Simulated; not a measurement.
# V4GaS8 (F-43m): phonons up a ladder of methods, part 2 of 2

Which level is worth its cost for the vibrations of V4GaS8 (F-43m)?

DFT PBEsol, scalar-relativistic, plane waves, PAW; PAW set soft_1 (the session's first sound run).

So far. Step 3 (Relaxing to small forces for the phonons): The largest force component left is 0.18 meV/Å and the pressure is 0.002 GPa, within the tolerances set. The cell now holds 16.53 Å³/atom.

## Step 4: Phonons at this level, level PBEsol, PAW; PAW set soft 1

Phonons at the base level, against which the other rungs are read.

input.yaml

```yaml
crystal:
  lattice:
    - [0.0, 4.7537408654, 4.7537408654]
    - [4.7537408654, 0.0, 4.7537408654]
    - [4.7537408654, 4.7537408654, 0.0]
  atoms:
    - { symbol: V, position: [0.6039072338, 0.6039072338, 0.6039072338] }
    - { symbol: V, position: [0.1882782986, 0.6039072338, 0.6039072338] }
    - { symbol: V, position: [0.6039072338, 0.6039072338, 0.1882782986] }
    - { symbol: V, position: [0.6039072338, 0.1882782986, 0.6039072338] }
    - { symbol: Ga, position: [0.0, 0.0, 0.0] }
    - { symbol: S, position: [0.3694842378, 0.3694842378, 0.3694842378] }
    - { symbol: S, position: [0.8915472866, 0.3694842378, 0.3694842378] }
    - { symbol: S, position: [0.3694842378, 0.3694842378, 0.8915472866] }
    - { symbol: S, position: [0.3694842378, 0.8915472866, 0.3694842378] }
    - { symbol: S, position: [0.862428067, 0.862428067, 0.862428067] }
    - { symbol: S, position: [0.4127157989, 0.862428067, 0.862428067] }
    - { symbol: S, position: [0.862428067, 0.862428067, 0.4127157989] }
    - { symbol: S, position: [0.862428067, 0.4127157989, 0.862428067] }
kpoints:
  mp_grid: { grid: [6, 6, 6] }
hamiltonian:
  xc: pbesol
  pseudopotentials: { kind: paw, paw: { folder: soft_1 }, xc_functional: pbe }
scf:
  occupations: { method: methfessel_paxton, width: 0.2 }
output:
  eigenvalues: true
phonons:
  method: dfpt
```

Run with:

```bash
dft run input.yaml --threads 16 --pin off --max-ram 61440MiB --backend cuda --events-out ev --progress --plain --runs-dir out --max-vram 78GiB
```

Numbers of over 12 decimals in the logs are rounded to 6 here.

Log:

```text
[...]
concurrent solve slots: 14 of 16 are kept, ahead of what memory takes: no pass of the eigensolver takes more rounds on 14
[...]
Crystal: 13 atoms, lattice volume = 214.851 Å³
Basis set: ecut = 420 eV, 4279 PW (Γ), exchange–correlation on 90×90×90 points (8 copies of the dense FFT grid, shifted against one another)
Bands: 70, of which v1, the nominal top of the filled ones, is band 57 counted from 1 (56 counted from 0)
Symmetry: 24 space group operations
k-points: 68 of 216 (irreducible under 2 space group operations, time reversal used)
[...]
SCF iter   1: F=—  HF=-22390.822254 eV  |F-HF|=—  |Δ(HF+E_count)|=         —  Δρ=1.73e-1  dr2=1.61e2  ethr=3.10e-3  ⟨swp⟩=6.3  Hψ=20872  notcnv=0
[...]
SCF iter   6: F=—  HF=-22376.554973 eV  |F-HF|=—  |Δ(HF+E_count)|=   2.44e-2  S|Δr|=    0.00e0  Δρ=1.85e-3  dr2=1.19e-2  ethr=4.06e-5  ⟨swp⟩=2.0  Hψ=8201  notcnv=0  defer=315
[...]
SCF iter  15: F=—  HF=-22376.553291 eV  |F-HF|=—  |Δ(HF+E_count)|=  7.28e-12  S|Δr|=    0.00e0  Δρ=1.12e-7  dr2=2.06e-11  ethr=1.00e-12  ⟨swp⟩=2.0  Hψ=4815  notcnv=0  defer=315
[...]
SCF iter  17: F=-22376.553291 eV  HF=-22376.553291 eV  |F-HF|=0.00e0  |Δ(HF+E_count)|=  3.27e-11  S|Δr|=    0.00e0  Δρ=1.89e-8  dr2=9.97e-13  ethr=1.00e-12  ⟨swp⟩=6.0  Hψ=18633  notcnv=0
SCF 1 converged in 17 iterations: F = -22376.553291 eV  dr2 = 9.97e-13
[...]
NSCF: frozen V_eff on 16 k-points
[...]
DFPT response loops at q = (0, 0, 0) (fractional): preconditioner auto → Kerker (q_TF=auto, 2.451 Å⁻¹) (partly filled bands, converged f_vac=0.005); β = 1.00, the filter's whole step (`scf.mixing.beta` (0.50) is not read by the response loops under this deck's `scf.mixing.preconditioner`; to damp them name `kerker` or `kerker_dos`, under which they read `scf.mixing.beta`, and type it under 1.00, their step now; both keys bind the ground state too); Anderson in place of MSR1; while a model of the screening serves, it and β = 1 on shorter waves in the place of filter and β
SCF converged after 17 iterations
Stability not checked: this state was not tested for a lower state beside it, because cold or Methfessel-Paxton smearing, or corrected tetrahedra, fill the levels in a way that the test cannot read (fill_not_monotonic; see scf.lower_state_search)
Free energy (F): -22376.553291 eV
[...]
Internal energy: -22376.554863 eV  (E = F + TS)
E sigma→0 (E₀):  -22376.553684 eV
Entropy (-TS):   0.001572 eV (0.121 meV/atom)
Fermi energy:    9.923560 eV
[...]
--- Band table (eV; the first three rows and the last of 68) ---
  k-point 0: bands = [... 53 lower, 9.0789, 9.0789, 9.0789, 10.0045, 10.0045, 10.0045, 11.4335, 11.4335, ... 1 higher]
  k-point 1: bands = [... 53 lower, 8.9138, 9.1810, 9.1810, 10.0401, 10.0401, 10.0763, 11.3650, 11.3650, ... 1 higher]
  k-point 2: bands = [... 53 lower, 8.7862, 9.3507, 9.3507, 10.0554, 10.0554, 10.1077, 11.3117, 11.3202, ... 1 higher]
  k-point 67: bands = [... 53 lower, 8.9164, 9.4036, 9.4036, 10.0457, 10.0457, 10.0864, 11.2975, 11.3531, ... 1 higher]
--- Phonons (Γ-DFPT): 4 representative perturbations + reference (Σ response iterations 25) ---
  ASR residual: 1.925e-4 → 0.000e0 eV/Å²; symmetrization residual: 6.654e-8 eV/Å²
  ASR residual per site (eV/Å²): 1.20e-4 1.20e-4 1.20e-4 1.20e-4 2.15e-5 1.92e-4 1.92e-4 1.92e-4 1.92e-4 1.49e-4 1.49e-4 1.49e-4 1.49e-4
  Γ frequencies (cm⁻¹): 0.00 0.00 0.00 110.61 110.61 110.61 150.14 150.14 150.14 173.33 173.33 173.33 196.63 196.63 234.48 234.48 234.48 259.65 259.65 296.39 296.39 296.39 326.64 341.44 341.44 341.44 346.64 346.64 346.64 350.00 350.00 363.51 363.51 363.51 392.81 432.30 454.12 454.12 454.12
  non-analytic LO–TO correction: not included (Born effective charges unavailable; polar crystals: no LO–TO splitting at Γ)
```

The job ended after 5.5 s (1 × NVIDIA GB200 with 16 threads of Arm Neoverse V2, shared host; peak memory 2.2 GiB).

In the SCF lines HF is the Harris–Foulkes energy and dr2 the Hartree energy of the density residual, in eV; the loop may stop once dr2 is under the threshold and the program's other checks hold. Hψ counts applications of the Hamiltonian.

Numbers from this step:

| Property | Result |
| --- | --- |
| sum-rule residual before enforcement | 1.92e-4 eV/Å² |
| point group | -43m |
| highest optical mode at the zone centre (no LO-TO term) | 454.1 cm⁻¹ |
| lowest optical zone-centre mode | 110.6 cm⁻¹ |

Patterns of degenerate modes are one choice out of their space. The modes at Γ (shares of kinetic energy by element, %); the lowest 24 and highest 6 of 39:

| mode | frequency (cm⁻¹) | symmetry | V % | Ga % | S % |
| --- | --- | --- | --- | --- | --- |
| 1 | 0.0 | acoustic | 38 | 13 | 48 |
| 2 | 0.0 | acoustic | 38 | 13 | 48 |
| 3 | 0.0 | acoustic | 38 | 13 | 48 |
| 4 | 110.6 | T2 | 37 | 30 | 32 |
| 5 | 110.6 | T2 | 37 | 30 | 32 |
| 6 | 110.6 | T2 | 37 | 30 | 32 |
| 7 | 150.1 | T1 | 44 | 0 | 56 |
| 8 | 150.1 | T1 | 44 | 0 | 56 |
| 9 | 150.1 | T1 | 44 | 0 | 56 |
| 10 | 173.3 | T2 | 35 | 30 | 35 |
| 11 | 173.3 | T2 | 35 | 30 | 35 |
| 12 | 173.3 | T2 | 35 | 30 | 35 |
| 13 | 196.6 | E | 62 | 0 | 38 |
| 14 | 196.6 | E | 62 | 0 | 38 |
| 15 | 234.5 | T1 | 0 | 0 | 100 |
| 16 | 234.5 | T1 | 0 | 0 | 100 |
| 17 | 234.5 | T1 | 0 | 0 | 100 |
| 18 | 259.6 | E | 3 | 0 | 97 |
| 19 | 259.6 | E | 3 | 0 | 97 |
| 20 | 296.4 | T2 | 11 | 6 | 83 |
| 21 | 296.4 | T2 | 11 | 6 | 83 |
| 22 | 296.4 | T2 | 11 | 6 | 83 |
| 23 | 326.6 | A1 | 72 | 0 | 28 |
| 24 | 341.4 | T2 | 42 | 0 | 58 |
| 34 | 363.5 | T2 | 0 | 20 | 80 |
| 35 | 392.8 | A1 | 5 | 0 | 95 |
| 36 | 432.3 | A1 | 23 | 0 | 77 |
| 37 | 454.1 | T2 | 37 | 0 | 63 |
| 38 | 454.1 | T2 | 37 | 0 | 63 |
| 39 | 454.1 | T2 | 37 | 0 | 63 |

Displacements in mode 4 (110.6 cm⁻¹), the largest set to 1:
```
V1  -0.01 -0.31  0.26
V2  -0.01 -0.26  0.30
V3   0.87  0.58 -0.58
V4  -0.89  0.63 -0.63
Ga5  0.05 -1.00  1.00
S6  -0.01  0.60 -0.56
S7  -0.01  0.56 -0.60
S8  -0.70 -0.09  0.09
S9   0.67 -0.13  0.12
S10  0.00  0.45 -0.41
S11  0.00  0.41 -0.45
S12 -0.76 -0.31  0.31
S13  0.75 -0.35  0.35
```

Displacements in mode 37 (454.1 cm⁻¹), the largest set to 1:
```
V1   0.02  0.58 -0.50
V2  -0.24  0.44 -0.64
V3  -0.54  0.01 -0.34
V4   0.33 -0.13 -0.20
Ga5  0.01 -0.01  0.03
S6   0.39  0.37  0.42
S7  -0.10  0.10  0.14
S8  -0.69 -0.71  0.73
S9   0.98 -0.99  1.00
S10  0.05  0.03  0.06
S11 -0.01  0.00  0.03
S12 -0.07 -0.09  0.10
S13  0.11 -0.12  0.13
```

Acoustic zeros apart, the lowest mode solved is real, 111 cm⁻¹.

## Step 5: Relaxation at the next level

LDA is the simplest rung. It overbinds, so a smaller cell is to be expected. The cell is relaxed at this level first, starting from the base cell; the level goes from PBEsol, PAW; PAW set soft_1 to LDA, PAW; PAW set soft_1.

This step: DFT LDA, scalar-relativistic, plane waves, PAW; PAW set soft_1.

input.yaml: that of step 4 with these lines changed.

```diff
@@ -22,3 +22,3 @@
 hamiltonian:
-  xc: pbesol
+  xc: lda
   pseudopotentials: { kind: paw, paw: { folder: soft_1 }, xc_functional: pbe }
@@ -27,4 +27,9 @@
 output:
+  forces: true
+  stress: true
   eigenvalues: true
-phonons:
-  method: dfpt
+relax:
+  adjacent_minimum: "off"
+  f_tol: 0.001
+  max_steps: 60
+  cell: { stress_tol: 0.01 }
```

Log:

```text
[...]
Crystal: 13 atoms, lattice volume = 214.851 Å³
Basis set: ecut = 420 eV, 4279 PW (Γ)
Bands: 70, of which v1, the nominal top of the filled ones, is band 57 counted from 1 (56 counted from 0)
Symmetry: 24 space group operations
[...]
k-points: 16 of 216 (time reversal used)
[...]
- { symbol: Ga, position: [-5.427085670335411e-18, -5.2744518868712574e-18, -5.271820269914981e-18] }
    - { symbol: S, position: [0.368976, 0.368976, 0.368976] }
    - { symbol: S, position: [0.893072, 0.368976, 0.368976] }
    - { symbol: S, position: [0.368976, 0.368976, 0.893072] }
    - { symbol: S, position: [0.368976, 0.893072, 0.368976] }
    - { symbol: S, position: [0.862413, 0.862413, 0.862413] }
    - { symbol: S, position: [0.412761, 0.862413, 0.862413] }
    - { symbol: S, position: [0.862413, 0.862413, 0.412761] }
    - { symbol: S, position: [0.862413, 0.412761, 0.862413] }
[key lines of the parts left out:]
SCF converged after 8 iterations
P = ⅓ Tr σ = -0.0078 GPa (-0.078 kbar)
```

It took 2.8 s on 1 × NVIDIA GB200 with 16 threads; peak memory 1.1 GiB.

Relaxation path:

| step | energy less that of the first step (eV) | largest force component (eV/Å) | pressure (GPa) | volume (Å³) |
| --- | --- | --- | --- | --- |
| 1 | 0.0000 | 0.1461 | -3.16 | 214.85 |
| 2 | -0.0527 | 0.0984 | -0.21 | 208.59 |
| 3 | -0.0584 | 0.0104 | -0.05 | 208.95 |
| 4 | -0.0585 | 0.0008 | 0.00 | 208.92 |
| 5 | -0.0556 | 0.0009 | -0.01 | 208.92 |

The log counts 1 steps on a newly chosen plane-wave basis, not all of them marked here; energy and pressure can jump at such steps.

The run keeps the 24 symmetry operations that it works with, so distortions that break them were not tested.

| conventional cell, symmetrised | before | after | change |
| --- | --- | --- | --- |
| a (Å) | 9.507 | 9.419 | -0.9 % |
| b (Å) | 9.507 | 9.419 | -0.9 % |
| c (Å) | 9.507 | 9.419 | -0.9 % |
| volume (Å³/atom) | 16.53 | 16.07 | -2.8 % |

This step gave:

```yaml
pressure: -0.007821 GPa
volume_per_atom: 16.07 Å³
```

The volume is 16.07 Å³/atom, -2.8 % against the base level.

## Step 6: Phonons at this level, level LDA, PAW; PAW set soft 1

Phonons at this level's own cell.

input.yaml

```yaml
crystal:
  lattice:
    - [0.0, 4.7096207829, 4.7096207829]
    - [4.7096207829, 0.0, 4.7096207829]
    - [4.7096207829, 4.7096207829, 0.0]
  atoms:
    - { symbol: V, position: [0.6040287284, 0.6040287284, 0.6040287284] }
    - { symbol: V, position: [0.1879138149, 0.6040287284, 0.6040287284] }
    - { symbol: V, position: [0.6040287284, 0.6040287284, 0.1879138149] }
    - { symbol: V, position: [0.6040287284, 0.1879138149, 0.6040287284] }
    - { symbol: Ga, position: [0.0, 0.0, 0.0] }
    - { symbol: S, position: [0.3689761371, 0.3689761371, 0.3689761371] }
    - { symbol: S, position: [0.8930715887, 0.3689761371, 0.3689761371] }
    - { symbol: S, position: [0.3689761371, 0.3689761371, 0.8930715887] }
    - { symbol: S, position: [0.3689761371, 0.8930715887, 0.3689761371] }
    - { symbol: S, position: [0.8624128603, 0.8624128603, 0.8624128603] }
    - { symbol: S, position: [0.4127614192, 0.8624128603, 0.8624128603] }
    - { symbol: S, position: [0.8624128603, 0.8624128603, 0.4127614192] }
    - { symbol: S, position: [0.8624128603, 0.4127614192, 0.8624128603] }
kpoints:
  mp_grid: { grid: [6, 6, 6] }
hamiltonian:
  xc: lda
  pseudopotentials: { kind: paw, paw: { folder: soft_1 }, xc_functional: pbe }
scf:
  occupations: { method: methfessel_paxton, width: 0.2 }
output:
  eigenvalues: true
phonons:
  method: dfpt
```

Log:

```text
[...]
Crystal: 13 atoms, lattice volume = 208.924 Å³
Basis set: ecut = 420 eV, 4015 PW (Γ), exchange–correlation on 90×90×90 points (8 copies of the dense FFT grid, shifted against one another)
Bands: 70, of which v1, the nominal top of the filled ones, is band 57 counted from 1 (56 counted from 0)
Symmetry: 24 space group operations
[...]
k-point 1: bands = [... 53 lower, 9.1692, 9.4175, 9.4175, 10.2812, 10.2812, 10.3239, 11.6518, 11.6518, ... 1 higher]
  k-point 2: bands = [... 53 lower, 8.9920, 9.5785, 9.5785, 10.2980, 10.2980, 10.3600, 11.5858, 11.6085, ... 1 higher]
  k-point 67: bands = [... 53 lower, 9.1263, 9.6305, 9.6305, 10.2875, 10.2875, 10.3363, 11.5709, 11.6488, ... 1 higher]
[...]
ASR residual: 1.112e-4 → 0.000e0 eV/Å²; symmetrization residual: 7.671e-8 eV/Å²
[...]
[key lines of the parts left out:]
SCF converged after 16 iterations
Free energy (F): -22118.380434 eV
Fermi energy:    10.160399 eV
```

Run time: 5.9 s. Hardware: 1 × NVIDIA GB200 with 16 threads; peak memory 2.1 GiB.

Numbers from this step:

* sum-rule residual before enforcement: 1.11e-4 eV/Å²
* highest optical mode at the zone centre (no LO-TO term): 461.1 cm⁻¹
* lowest optical zone-centre mode: 117.0 cm⁻¹

Patterns of degenerate modes are one choice out of their space. Modes at Γ, with each element's share of the kinetic energy; the lowest 24 and highest 6 of 39:

| mode | frequency (cm⁻¹) | symmetry | V % | Ga % | S % |
| --- | --- | --- | --- | --- | --- |
| 1 | 0.0 | acoustic | 38 | 13 | 48 |
| 2 | 0.0 | acoustic | 38 | 13 | 48 |
| 3 | 0.0 | acoustic | 38 | 13 | 48 |
| 4 | 117.0 | T2 | 35 | 33 | 33 |
| 5 | 117.0 | T2 | 35 | 33 | 33 |
| 6 | 117.0 | T2 | 35 | 33 | 33 |
| 7 | 153.8 | T1 | 44 | 0 | 56 |
| 8 | 153.8 | T1 | 44 | 0 | 56 |
| 9 | 153.8 | T1 | 44 | 0 | 56 |
| 10 | 179.8 | T2 | 37 | 28 | 35 |
| 11 | 179.8 | T2 | 37 | 28 | 35 |
| 12 | 179.8 | T2 | 37 | 28 | 35 |
| 13 | 203.7 | E | 60 | 0 | 40 |
| 14 | 203.7 | E | 60 | 0 | 40 |
| 15 | 241.3 | T1 | 0 | 0 | 100 |
| 16 | 241.3 | T1 | 0 | 0 | 100 |
| 17 | 241.3 | T1 | 0 | 0 | 100 |
| 18 | 266.7 | E | 3 | 0 | 97 |
| 19 | 266.7 | E | 3 | 0 | 97 |
| 20 | 305.4 | T2 | 10 | 6 | 85 |
| 21 | 305.4 | T2 | 10 | 6 | 85 |
| 22 | 305.4 | T2 | 10 | 6 | 85 |
| 23 | 333.8 | A1 | 71 | 0 | 29 |
| 24 | 347.7 | T2 | 44 | 0 | 56 |
| 34 | 374.3 | T2 | 0 | 20 | 79 |
| 35 | 404.6 | A1 | 5 | 0 | 95 |
| 36 | 440.8 | A1 | 24 | 0 | 76 |
| 37 | 461.1 | T2 | 37 | 0 | 63 |
| 38 | 461.1 | T2 | 37 | 0 | 63 |
| 39 | 461.1 | T2 | 37 | 0 | 63 |

Displacements in mode 4 (117.0 cm⁻¹), the largest set to 1:
```
V1   0.02  0.42 -0.02
V2   0.19 -0.11 -0.54
V3  -0.62 -0.22  0.28
V4   0.83 -0.75  0.80
Ga5 -0.64  1.00 -0.78
S6   0.22 -0.69  0.30
S7   0.09 -0.29  0.70
S8   0.71 -0.20  0.08
S9  -0.41  0.21 -0.33
S10  0.11 -0.58  0.17
S11 -0.06 -0.09  0.65
S12  0.70  0.01 -0.10
S13 -0.64  0.49 -0.59
```

Displacements in mode 21 (305.4 cm⁻¹), the largest set to 1:
```
V1   0.00 -0.02  0.01
V2   0.05 -0.06 -0.04
V3  -0.23 -0.24  0.24
V4   0.28 -0.29  0.28
Ga5  0.05 -0.33  0.27
S6   0.09 -0.50  0.41
S7   0.02 -0.44  0.47
S8   0.37 -0.21  0.12
S9  -0.26 -0.16  0.07
S10 -0.17  1.00 -0.83
S11 -0.08  0.91 -0.91
S12 -0.60  0.57 -0.39
S13  0.35  0.49 -0.30
```

The highest optical mode at the zone centre (no LO-TO term) is 461.1 cm⁻¹, +7.0 cm⁻¹ against the base run, at a volume -2.8 % from the base. Acoustic zeros apart, the lowest mode solved is real, 117 cm⁻¹.

## Step 7: What came out

```
highest optical mode at the zone centre (no LO-TO term), PBEsol, PAW; PAW set soft_1 : 454 cm⁻¹
highest optical mode at the zone centre (no LO-TO term), LDA, PAW; PAW set soft_1    : 461 cm⁻¹
```

In words: Across the rungs the highest optical mode at the zone centre (no LO-TO term) spans 454 cm⁻¹ (PBEsol, PAW; PAW set soft_1) to 461 cm⁻¹ (LDA, PAW; PAW set soft_1), a spread of 1.5 % of the base value, while the cell spans 16.07 (LDA, PAW; PAW set soft_1) to 16.53 Å³/atom (PBEsol, PAW; PAW set soft_1). The lowest optical mode at Γ spans 111 cm⁻¹ (PBEsol, PAW; PAW set soft_1) to 117 cm⁻¹ (LDA, PAW; PAW set soft_1). Some magnetic starts kept moments in single points, but the one carried on lost them, and the others were not relaxed, so the runs shown are non-magnetic; if the real compound is magnetic, its cell and modes can differ much. With no gap, or one that is small against the smearing, the frequencies hang on the k mesh and the smearing, most of all near Kohn anomalies. The phonon runs are without spin polarisation, although the cell has an odd electron count. The PAW files were made for PBE and serve the other functionals too. These are harmonic frequencies at zero temperature: anharmonic shifts, linewidths and thermal expansion are left out.

[Logs are printed without paths, hosts, clocks, repeated set-up lines and the standing remarks that a program may print on its own settings, such as how far it seeks lower states.]

[Hosts, paths, dates, database ids (printed as entryN), source tags and the programs' standing remarks are cut or masked in the printed files.]
